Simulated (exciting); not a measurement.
# F K-edge absorption of RbCdF3, all-electron BSE, part 2 of 2

How far do the exchange and direct terms reshape the F K edge of RbCdF3?

exciting sodium; X-ray absorption, core-level Bethe-Salpeter equation, exchange and statically screened direct term, Tamm-Dancoff, all-electron LAPW+lo LDA.

So far. Step 5 (Independent particles): Maxima (height): 7.3 eV (0.63), 9.1 eV (0.38), 10.7 eV (0.32), 16.8 eV (0.28) and 22.6 eV (0.29); 3 lower ones aren't listed. Against the singlet run the r.m.s. difference is 76 %. Moving the earlier curve by +3.8 eV leaves 37 %. The highest maximum lies at 7.3 eV (0.63), against 2.8 eV (1.00). Step 6 (Exchange alone): Maxima (height): 7.3 eV (0.62), 9.1 eV (0.39), 10.7 eV (0.32), 16.8 eV (0.28) and 22.6 eV (0.29); 3 lower ones aren't listed.

## 8. Ground state with other settings

Level of this step: all-electron LAPW+lo DFT, LDA, ZORA valence, Dirac core, self-consistent field (exciting).

In this try the input is made faulty on purpose, to show what that does.

input.xml reads:

```
<input>
  <title>RbCdF3</title>
  <structure speciespath="." autormt="false" epslat="1.0e-5">
    <crystal>
      <basevect>8.3620016849 0.0000000000 0.0000000000</basevect>
      <basevect>0.0000000000 8.3620016849 0.0000000000</basevect>
      <basevect>0.0000000000 0.0000000000 8.3620016849</basevect>
    </crystal>
    <species speciesfile="Cd.xml" rmt="2.240">
      <atom coord="0.5000000000 0.5000000000 0.5000000000"/>
    </species>
    <species speciesfile="Rb.xml" rmt="2.464">
      <atom coord="0.0000000000 0.0000000000 0.0000000000"/>
    </species>
    <species speciesfile="F.xml" rmt="1.816">
      <atom coord="0.5000000000 0.5000000000 0.0000000000"/>
      <atom coord="0.5000000000 0.0000000000 0.5000000000"/>
      <atom coord="0.0000000000 0.5000000000 0.5000000000"/>
    </species>
  </structure>
  <groundstate do="fromscratch" xctype="LDA_PW" ngridk="3 3 3" rgkmax="7" gmaxvr="14" nempty="8" swidth="0.001" maxscl="3" epsengy="1e-5"/>
</input>
```

SPECIES.xml, added lines reads:

```
<lo l="L">  <!-- L = 0, 1, 2 -->
  <wf matchingOrder="0" trialEnergy="0.1500" searchE="false"/>
  <wf matchingOrder="1" trialEnergy="0.1500" searchE="false"/>
  <wf matchingOrder="0" trialEnergy="0.9000" searchE="false"/>
</lo>
```

Run with:

```bash
$ OMP_NUM_THREADS=1 mpirun -n 4 exciting
```

Numbers of over 12 decimals in the logs are rounded to 6 here.

What it wrote:

```text
EXCITING SODIUM started
********************************************************************************
* Ground-state run starting from atomic densities                              *
********************************************************************************
+ Starting initialization                                                      +
[... lattice and species ...]
 Spin treatment                             :    spin-unpolarised
 Number of Bravais lattice symmetries       :      48
 Number of crystal symmetries               :      48
 k-point grid                               :       3    3    3
 Total number of k-points                   :       4
 k-point set is reduced with crystal symmetries
 R^MT_min * |G+k|_max (rgkmax)              :       7.00000000
 Species with R^MT_min                      :       3 (F)
 Maximum |G+k| for APW functions            :       3.85462555
 Maximum |G| for potential and density      :      14.00000000
 G-vector grid sizes                        :      40    40    40
 Total number of G-vectors                  :   27201
 Maximum angular momentum used for
     APW functions                          :       8
     computing H and O matrix elements      :       8
     potential and density                  :       8
     inner part of muffin-tin               :       2
 Total nuclear charge                       :    -112.00000000
 Total electronic charge                    :     112.00000000
 Total core charge                          :      64.00000000
 Total valence charge                       :      48.00000000
 Number of empty states                     :       8
 Total number of valence states             :      33
 Maximum Hamiltonian size                   :     667
 Maximum number of plane-waves              :     587
 Total number of local-orbitals             :      80
 Exchange-correlation type                  :       3
     Perdew-Wang, Phys. Rev. B 45, 13244 (1992)
 Smearing scheme                            :    Gaussian
 Smearing width                             :       0.00100000
 Using multisecant Broyden potential mixing
+ Ending initialization                                                        +
********************************************************************************
* Groundstate module started                                                   *
********************************************************************************
 Output level for this task is set to normal
+ Self-consistent loop started                                                 +
 Density and potential initialised from atomic data
+ SCF iteration number :    1                                                  +
 Total energy                               :     -8866.22763519
 _______________________________________________________________
[...]
Coulomb energy                             :    -17810.53360667
 Exchange energy                            :      -266.76183734
 Correlation energy                         :        -9.92654529
 DOS at Fermi energy (states/Ha/cell)       :         0.00000000
 Electron charges :
     core                                   :        64.00000000
     core leakage                           :         0.00187670
     valence                                :        48.00000000
     interstitial                           :         4.87388782
     charge in muffin-tin spheres :
                  atom     1    Cd          :        45.72010365
                  atom     2    Rb          :        35.13419772
                  atom     3     F          :         8.75727027
[...]
total charge in muffin-tins            :       107.12611218
     total charge                           :       112.00000000
 Estimated fundamental gap                  :         0.13981901
        valence-band maximum at    3      0.3333  0.3333  0.0000
     conduction-band minimum at    1      0.0000  0.0000  0.0000
 RMS change in effective potential (target) :  0.471855E-01  ( 0.100000E-05)
 Absolute change in total energy   (target) :   1.07134      ( 0.100000E-04)
 Charge distance                   (target) :  0.115397E-01  ( 0.100000E-04)
+ Reached self-consistent loops maximum :    3                                 +
 Total energy                               :     -8867.26048990
 _______________________________________________________________
 Fermi energy                               :         0.04807041
 Kinetic energy                             :      9219.15742349
 Coulomb energy                             :    -17809.86813198
 Exchange energy                            :      -266.62873882
 Correlation energy                         :        -9.92104259
 DOS at Fermi energy (states/Ha/cell)       :         0.00000000
 Electron charges :
     core                                   :        64.00000000
     core leakage                           :         0.00187364
     valence                                :        48.00000000
     interstitial                           :         5.00517732
     charge in muffin-tin spheres :
                  atom     1    Cd          :        45.76232721
                  atom     2    Rb          :        35.15018014
[...]
atom     4     F          :         8.69410511
                  atom     5     F          :         8.69410511
     total charge in muffin-tins            :       106.99482268
     total charge                           :       112.00000000
 Estimated fundamental gap                  :         0.13063313
        valence-band maximum at    3      0.3333  0.3333  0.0000
     conduction-band minimum at    1      0.0000  0.0000  0.0000
+ Self-consistent loop stopped                                                 +
 STATE.OUT is written
********************************************************************************
* Groundstate module stopped                                                   *
********************************************************************************
 Total time spent (seconds)                 :         8.47
- CAUTION! Warnings have been written in file WARNING.OUT !                    -
| EXCITING SODIUM stopped                                                      =
```

Elapsed: 10 s, on 4 MPI ranks of Arm Neoverse V1, shared host.

No converged result was reached; the numbers in the log don't describe the system.

The fault put into the input: the self-consistent loop is cut at three steps.

## 9. From independent particles to the full kernel

| level | curve passes 0.15 (eV) | highest maximum (eV) | its height |
| --- | --- | --- | --- |
| IP | 2.0 | 7.3 | 0.63 |
| RPA | 2.0 | 7.3 | 0.62 |
| singlet | -1.3 | 2.8 | 1.00 |

| E (eV) | IP | RPA | singlet |
| --- | --- | --- | --- |
| -4.0 | 0.01 | 0.01 | 0.02 |
| -3.0 | 0.01 | 0.01 | 0.03 |
| -2.0 | 0.01 | 0.01 | 0.07 |
| -1.0 | 0.02 | 0.02 | 0.24 |
| 0.0 | 0.03 | 0.03 | 0.61 |
| 1.0 | 0.06 | 0.06 | 0.33 |
| 2.0 | 0.16 | 0.15 | 0.42 |
| 3.0 | 0.25 | 0.25 | 0.90 |
| 4.0 | 0.21 | 0.21 | 0.58 |
| 5.0 | 0.35 | 0.34 | 0.47 |
| 6.0 | 0.45 | 0.44 | 0.28 |
| 7.0 | 0.60 | 0.60 | 0.19 |
| 8.0 | 0.46 | 0.46 | 0.23 |
| 9.0 | 0.38 | 0.38 | 0.16 |
| 10.0 | 0.34 | 0.34 | 0.15 |
| 11.0 | 0.30 | 0.30 | 0.13 |
| 12.0 | 0.22 | 0.23 | 0.11 |
| 13.0 | 0.15 | 0.15 | 0.20 |
| 14.0 | 0.12 | 0.12 | 0.27 |
| 15.0 | 0.23 | 0.23 | 0.17 |
| 16.0 | 0.26 | 0.27 | 0.13 |
| 17.0 | 0.27 | 0.27 | 0.11 |
| 18.0 | 0.17 | 0.17 | 0.13 |
| 19.0 | 0.17 | 0.17 | 0.14 |
| 20.0 | 0.16 | 0.16 | 0.16 |
| 21.0 | 0.15 | 0.15 | 0.22 |
| 22.0 | 0.23 | 0.23 | 0.18 |
| 23.0 | 0.27 | 0.27 | 0.16 |

## 10. Outcome

| Quantity | Value |
| --- | --- |
| absorber and edge | F K, atom 3 |
| surroundings | 2 Cd at 2.21 Å (linear, site symmetry 4/mmm) |
| first bright state | -0.53 eV from the Kohn–Sham onset, on this mesh |
| highest maximum | 2.8 eV |
| cost of the BSE run | 25 min on 4 MPI ranks of Arm Neoverse V1, shared host; the last task ran on as many threads |

What this shows: Is a core exciton bound? Yes on this mesh: the first bright state (over 5 % of the brightest) lies at -0.53 eV from the Kohn–Sham onset and at -0.89 eV from the lowest bare transition of its own mesh; weaker or dark states reach down to -1.06 eV. Exchange alone changes the independent-particle spectrum by 1.4 % r.m.s. With 64 k points the binding energies are rough, and fine structure above the first lines is partly noise of the mesh. The kernel cutoff is low for a compact core orbital, so the effect of exchange is a lower bound. The zero comes from the unshifted 3×3×3 ground-state mesh; it is exact only where the band minimum lies on that mesh. The Kohn–Sham onset, 651 eV, is no photon energy: the scale needs a rigid shift. No quasiparticle correction widens the gap or stretches the bands. Vibrations and energy-dependent lifetimes are left out. The structure is a Materials Project entry, computed there, and may be a hypothetical form.

[Banner, clock and machine lines of the logs are left out without a mark of their own.]

[Logs are printed without paths, hosts, clocks, repeated set-up lines and the standing remarks that a program may print on its own settings, such as how far it seeks lower states.]

[Hosts, paths, dates, database ids (printed as entryN), source tags and the programs' standing remarks are cut or masked in the printed files.]
